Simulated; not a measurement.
Records of electronic-structure calculations.

**SnAs (Fm-3m): Migdal–Eliashberg transition temperature**

It takes space group Fm-3m (No. 225, cubic). The conventional cell has a = 5.715 Å, b = 5.715 Å, c = 5.715 Å, α = 90.00°, β = 90.00°, γ = 90.00°. Nearest to Sn lie 6 As at 2.86 Å. As has 6 Sn at 2.86 Å nearest. Farther neighbours are not listed.

| Item | Value |
| --- | --- |
| method | DFT PBEsol, scalar-relativistic, plane waves, PAW |
| program | unnamed code |
| settings of one run | cutoff 420 eV, 12×12×12 k-mesh, Methfessel-Paxton occupations, smearing width 0.2 eV, 16×16×16 scattering mesh, 4×4×4 q-mesh |
| cost | 7 runs, 8.5 min in all on 4 threads of Intel Xeon Platinum 8559C (Emerald Rapids), shared host (the runs of this entry) |
| notes | The resistivity is not converged: the component that moves most changes by 20 % between the two finest meshes at 300 K. By the run’s own test λ is not converged in the fine mesh: it moves by 7 % between the two finest, and by up to 16 % in the other runs. The run’s transport test calls it not converged in the mesh; ρ(300 K) moves by 20 % in the component that moves most. μ* is a typed number, phonons are harmonic, and spin fluctuations are left out; at μ* = 0.13 McMillan’s formula turns 1 % in λ into about 5.5 % in Tc. |
| meshes | q 4×4×4, k 12×12×12, scattering 16×16×16 |
| coupling constant λ | 0.477 |
| log mean phonon energy ħω_log | 13.8 meV |
| Allen–Dynes Tc at μ* = 0.1 | 1.64 K |
| Allen–Dynes Tc at μ* = 0.13 | 0.935 K |
| anisotropic Eliashberg Tc at μ* = 0.1 | 1.53 K |
| anisotropic Eliashberg Tc at μ* = 0.13 | 0.844 K |

In the last run (PBEsol, q 4×4×4, k 12×12×12, scattering 16×16×16), with λ = 0.48 and ħω_log = 13.8 meV, Tc at μ* = 0.13 is 0.92 K by McMillan's formula, 0.94 K by Allen and Dynes's and 0.84 K by the anisotropic Eliashberg equations. Raising μ* from 0.10 to 0.16 lowers the Allen–Dynes value from 1.6 to 0.46 K.

[Hosts, paths, dates, database ids (printed as entryN), source tags and the programs' standing remarks are cut or masked in the printed files.]
